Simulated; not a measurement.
# AlNi (Pm-3m): free strain along [111] against strain, fitted and tested on a withheld row

The database entry behind the starting cell differs from later determinations by our own check (about 0.2 % short), so it need not match the best structure at ambient conditions.

System: AlNi (Pm-3m), 1 Al and 1 Ni in the cell. From the study “AlNi (Pm-3m): modes against biaxial strain in the (111) plane”.

Method: DFT PBEsol, scalar-relativistic, plane waves, PAW; PAW set soft_1. Settings shared by all rows: cutoff 420 eV. The runs are without spin polarisation, although the cell has an odd electron count. The PAW files were made for PBE; the program adapts parts of them to the functional of the run, but their partial waves stay those of PBE, an approximation that was not tested in this session. Only the zone centre was solved, so an instability at another wavevector cannot show here.

Stress is positive in compression; energies are extrapolated to zero smearing, and E0 is that at rest; the edges not held and the atoms are relaxed in each cell; all runs use 16×16×16 k points and Methfessel-Paxton smearing of 0.2 eV.

Results; the value marked ? is withheld:

```tsv
strain (%)	free strain along [111] (%)
-4	2.582
-3	1.820
-2	1.151
-1	?
0	0.000
1	-0.500
2	-0.945
3	-1.340
4	-1.696
```

Choose a law, fit it, and give the withheld free strain along [111] (strain = -1 %).

**Law.** A free edge answers a strain in proportion at first, so a cubic holds the ratio and its change. In symbols, y = c0 + c1 x + c2 x² + c3 x³, both in %, with free strain along [111] in %.

**Fit.** Least squares on 8 rows gives c0 = -0.0071683, c1 = -0.51891, c2 = 0.027953 and c3 = -9.7473e-4.

```tsv
strain (%)	computed	fit	computed − fit
-4	2.582	2.5781	0.0039
-3	1.820	1.8275	-0.0075
-2	1.151	1.1503	0.0007
0	0.000	-0.0072	0.0072
1	-0.500	-0.4991	-0.0009
2	-0.945	-0.9410	-0.0040
3	-1.340	-1.3386	-0.0014
4	-1.696	-1.6979	0.0019
```

At zero strain the ratio is −c1 = 0.519, the biaxial relaxation ratio of this plane.

**Prediction.** At strain = -1 % the law predicts 0.5407 %. The computed value is 0.547 %, 0.0063 above the prediction (1.2 % of it). The row lies between fitted rows, so this is an interpolation. The miss is 1.5 times the rms residual of the fit, 0.0043.

Wall times in the study that this comes from, which may hold more runs than are used here (PBEsol, AlNi, 2 atoms, cutoff 420 eV), all on 4 threads of Intel Xeon at 2.50GHz (Skylake/Cascade Lake), shared host:

| run | k-mesh | runs | wall time |
| --- | --- | --- | --- |
| cell relaxation | 14×14×14 | 1 | 6.7 s |
| cell relaxation | 16×16×16 | 9 | 6.8 to 25 s each |
| DFPT phonons | 16×16×16 | 9 | 21 to 62 s each |

[Logs are printed without paths, hosts, clocks, repeated set-up lines and the standing remarks that a program may print on its own settings, such as how far it seeks lower states.]

[Hosts, paths, dates, database ids (printed as entryN), source tags and the programs' standing remarks are cut or masked in the printed files.]
